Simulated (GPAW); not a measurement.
# A GW chain in GPAW: CaC2 (C2/m), part 2 of 2

How does a plane-wave GW calculation on CaC2 (C2/m) run from the first input to the gap?

GPAW 26.7.0; LDA and many-body steps on it, plane waves. Known limits of the many-body steps: not at the basis limit; coarse k mesh.

So far. Step 3 (Bands along the symmetry lines): The gap is 2.148 eV, +0.028 eV from the run before at this level. Step 4 (Empty states on the mesh, 4×4×2 mesh, 65 bands): On this mesh the gap is 2.191 eV. The earlier step found 2.120 eV, so this mesh misses an edge.

## (5) Screening and self-energy, 4×4×2 mesh, 55 bands, screening to 40 eV

G0W0 replaces the xc potential by the self-energy, built once from these orbitals. Only a window of levels is corrected, while the sums run over the empty bands that the input names.

This step: G0W0 on LDA, plane waves, PAW.

run.py

```python
import json
import numpy as np
from gpaw.mpi import world
from gpaw.response.g0w0 import G0W0

gw = G0W0('full.gpw',
    filename='gw',
    kpts=[0, 9, 13],
    bands=(16, 20),
    ecut=40,
    nbands=55,
    integrate_gamma='WS',
    ppa=True)
gw.calculate()
res = {mode: {k: v for k, v in r.items() if k != 'sigma_eskwn'}
       for mode, r in gw.all_results.items()}

if world.rank == 0:
    with open('result.json', 'w') as f:
        json.dump(res, f, default=lambda x: x.tolist())
```

The run is started by

```sh
$ mpirun -n 4 gpaw python run.py
```

Numbers of over 12 decimals in the logs are rounded to 6 here.

Log:

```text
Using integrator: PointIntegrator
FrequencyGridDescriptor(from 0.000+0.000j to 0.000+27.211j eV, 2 points)
Nonperiodic BCs:  [False False False]
Using integrator: PointIntegrator
FrequencyGridDescriptor(from 0.000+0.000j to 0.000+27.211j eV, 2 points)
Nonperiodic BCs:  [False False False]
  ___  _ _ _
 |   || | | |
 | | || | | |
 |__ ||_____|
 |___|

BZ k-points: Symmetries present (total): 4

  [... matrices ...]
32 k-points: 4 x 4 x 2 Monkhorst-Pack grid + [1/8,1/8,1/4]
14 k-points in the irreducible part of the Brillouin zone
       k-points in crystal coordinates                weights
   0:     0.00000000    0.00000000    0.00000000          1/32
   1:     0.00000000    0.00000000    0.50000000          1/32
   2:     0.25000000   -0.25000000    0.00000000          2/32
   3:     0.25000000   -0.25000000    0.50000000          2/32
   4:     0.25000000    0.00000000    0.00000000          4/32
   5:     0.25000000    0.00000000    0.50000000          4/32
   6:     0.25000000    0.25000000    0.00000000          2/32
   7:     0.25000000    0.25000000    0.50000000          2/32
   8:     0.50000000    0.00000000    0.00000000          2/32
   9:     0.50000000    0.00000000    0.50000000          2/32
          ...
  13:     0.50000000    0.50000000    0.50000000          1/32

Distributing spins, k-points and bands (1 x 3 x 4) over 4 processes
Number of blocks: 1

Quasi particle states:
k-points (IBZ indices): [0, 9, 13]
Band range: (16, 20)
  [... matrices ...]
Computational parameters:
Plane wave cut-off: 40 eV
Number of bands: 55
Coulomb cutoff: None
Broadening: 0.1 eV

fxc modes: GW
Kernel: RPA
Using Godby-Needs plasmon-pole approximation:
  Fitting energy: i*E0, E0 = 1.000 Hartree
Summing all q:

Calculating screened Coulomb potential
No Coulomb truncation
FrequencyGridDescriptor(from 0.000+0.000j to 0.000+27.211j eV, 2 points)
Removing empty qpoint cache files...

Calculating chi0 body with:
    Ground state adapter containing:
    Number of spins: 1
    Number of kpoints: 32
    Number of irreducible kpoints: 14
    Number of completely occupied states: 18
    Number of partially occupied states: 18
    Occupied states memory: 6.64453125 M / cpu

    Linear response parametrization:
    q_c: [0.0, 0.0, 0.0]
    Number of frequency points: 2
    Planewave cutoff: 40.0
    Number of bands: 55
    Number of planewaves: 51
    Broadening (eta): 1e-06
    comm.size: 4
    kncomm.size: 4
    blockcomm.size: 1

    Memory estimate of potentially large arrays:
        chi0_wGG: 0.079376 M / cpu
Integrating chi0 body.

Symmetries of q_c:
    Direct symmetries (Uq -> q): 4
    Indirect symmetries (TUq -> q): 0
In total 4 allowed symmetries.

  [... matrices ...]
14 groups of equivalent kpoints. 56.25% reduction.

Integral kind: response function
Integrating chi0 head and wings.

Symmetries of q_c:
    Direct symmetries (Uq -> q): 4
    Indirect symmetries (TUq -> q): 0
In total 4 allowed symmetries.

  [... matrices ...]
14 groups of equivalent kpoints. 56.25% reduction.

Integral kind: response function wings

Calculating chi0 body with:
    Ground state adapter containing:
    Number of spins: 1
    Number of kpoints: 32
    Number of irreducible kpoints: 14
    Number of completely occupied states: 18
    Number of partially occupied states: 18
    Occupied states memory: 6.64453125 M / cpu

    Linear response parametrization:
[... the further q-points ...]

Results:
f:      Occupation numbers
eps:     KS-eigenvalues [eV]
vxc:     KS vxc [eV]
exx:     Exact exchange [eV]
sigma:   Self-energies [eV]
dsigma:  Self-energy derivatives
Z:       Renormalization factors
qp:      QP-energies [eV]

k-point 0 (0): (0.000, 0.000, 0.000)                GW
band       f     eps     vxc     exx   sigma  dsigma       Z      qp
                                                                   GW
  16   1.000   1.805 -14.859 -18.717   3.770  -0.269   0.788   1.735
  17   1.000   1.962 -14.722 -17.272   2.532  -0.258   0.795   1.947
  18   0.000   5.311 -12.578  -7.046  -2.885  -0.212   0.825   7.496
  19   0.000   6.211 -13.829  -7.847  -2.943  -0.218   0.821   8.704

k-point 1 (9): (0.500, 0.000, 0.500)                GW
band       f     eps     vxc     exx   sigma  dsigma       Z      qp
                                                                   GW
  16   1.000   1.662 -14.920 -18.984   3.894  -0.279   0.782   1.528
  17   1.000   1.786 -15.033 -19.084   3.923  -0.280   0.781   1.686
  18   0.000   4.419 -11.452  -6.502  -2.724  -0.206   0.829   6.265
  19   0.000   6.543 -13.261  -7.645  -2.916  -0.221   0.819   8.755

k-point 2 (13): (0.500, 0.500, 0.500)                GW
band       f     eps     vxc     exx   sigma  dsigma       Z      qp
                                                                   GW
  16   1.000   2.122 -15.328 -19.090   3.731  -0.275   0.785   2.097
  17   1.000   2.228 -15.434 -19.239   3.824  -0.277   0.783   2.243
  18   0.000   6.680 -12.625  -6.193  -3.548  -0.202   0.832   9.079
  19   0.000   7.145 -12.383  -6.293  -3.438  -0.203   0.831   9.349
```

Wall time 28 s (4 MPI ranks of Intel Xeon Platinum 8375C at 2.90GHz (Ice Lake), shared host); peak memory 1.3 GiB; 1.8 min of CPU time.

This step gave:

```
G0W0 gap on the points computed              : 4.023 eV
least direct G0W0 gap on the computed points : 4.579 eV
Z at the valence top                         : 0.7833
Z at the conduction bottom                   : 0.8295
starting gap on the mesh                     : 2.191 eV
k of the valence top                         : 0.5, 0.5, 0.5
k of the conduction bottom                   : 0.5, 0, 0.5
```

The gap on the mesh goes from 2.19 eV to 4.02 eV, a correction of +1.83 eV. The start differs from the 2.12 eV found before because the two sample other k points.

Limits: finite bands, cutoff and mesh; coarse k mesh. v1 is the top filled band, c1 the lowest empty one. Levels before and after the correction, in eV, zero at the valence-band top of each column:

```
           conduction bottom  valence top
Kohn-Sham               2.19         0.00
     G0W0               4.02         0.00
```

```
                      level  energy (eV)
Kohn-Sham    (0.5 0 0.5) v2       -0.566
Kohn-Sham    (0.5 0 0.5) v1       -0.442
Kohn-Sham    (0.5 0 0.5) c1        2.191
Kohn-Sham    (0.5 0 0.5) c2        4.315
Kohn-Sham  (0.5 0.5 0.5) v2       -0.106
Kohn-Sham  (0.5 0.5 0.5) v1        0.000
Kohn-Sham  (0.5 0.5 0.5) c1        4.452
Kohn-Sham  (0.5 0.5 0.5) c2        4.917
     G0W0    (0.5 0 0.5) v2       -0.714
     G0W0    (0.5 0 0.5) v1       -0.557
     G0W0    (0.5 0 0.5) c1        4.023
     G0W0    (0.5 0 0.5) c2        6.512
     G0W0  (0.5 0.5 0.5) v2       -0.146
     G0W0  (0.5 0.5 0.5) v1        0.000
     G0W0  (0.5 0.5 0.5) c1        6.836
     G0W0  (0.5 0.5 0.5) c2        7.106
```

## (6) Where the time went

Times are wall times on 4 MPI ranks of Intel Xeon Platinum 8375C at 2.90GHz (Ice Lake), shared host, good to a factor of about two.

```
                          step  time  share  memory (GiB)
                  ground state  65 s   35 %           0.9
bands along the symmetry lines  74 s   40 %          0.99
      empty states on the mesh  19 s   10 %          0.91
     screening and self-energy  28 s   15 %           1.3
```

## (7) Summary of results

* LDA gap: 2.12 eV, indirect
* G0W0 gap on the mesh: 4.02 eV
* G0W0 gap over the zone (rigid shift): 3.95 eV
* GW settings: 4×4×2 mesh, 55 bands, screening to 40 eV, Godby-Needs plasmon pole
* known limits: not at the basis limit; coarse k mesh

In words: G0W0 moves the gap on the mesh from 2.19 eV to 4.02 eV (+1.83 eV), with Z of 0.78 and 0.83 at the edges. The mesh misses the band edges by 0.07 eV in all; a rigid shift gives 3.95 eV for the zone. Only 3 of the mesh's irreducible points were corrected, so a valley elsewhere could overtake. Bands and cutoff are finite, so the gap is not at the basis limit. The miss can reach some tenths of an eV and take either sign; the mesh is an error of its own. These stock PAW sets were not made for GW. In the G0W0 run levels were corrected at 3 k points alone, so a gap called «on the mesh» is the least over those, and an edge elsewhere would be missed. A denser mesh or path gives a starting gap of 2.12 eV: the GW mesh misses a band edge, so its gaps are not the fundamental one. The 4×4×2 mesh is coarse for this cell, which bears on the long-range parts of exchange and screening.

[Paths, hosts, dates, memory and timing lines, banners, echoed tables and standing remarks are left out of the program output.]

[Logs are printed without paths, hosts, clocks, repeated set-up lines and the standing remarks that a program may print on its own settings, such as how far it seeks lower states.]

[Runs of the session that timed out or met a known fault of the program may be left out.]

[Hosts, paths, dates, database ids (printed as entryN), source tags and the programs' standing remarks are cut or masked in the printed files.]
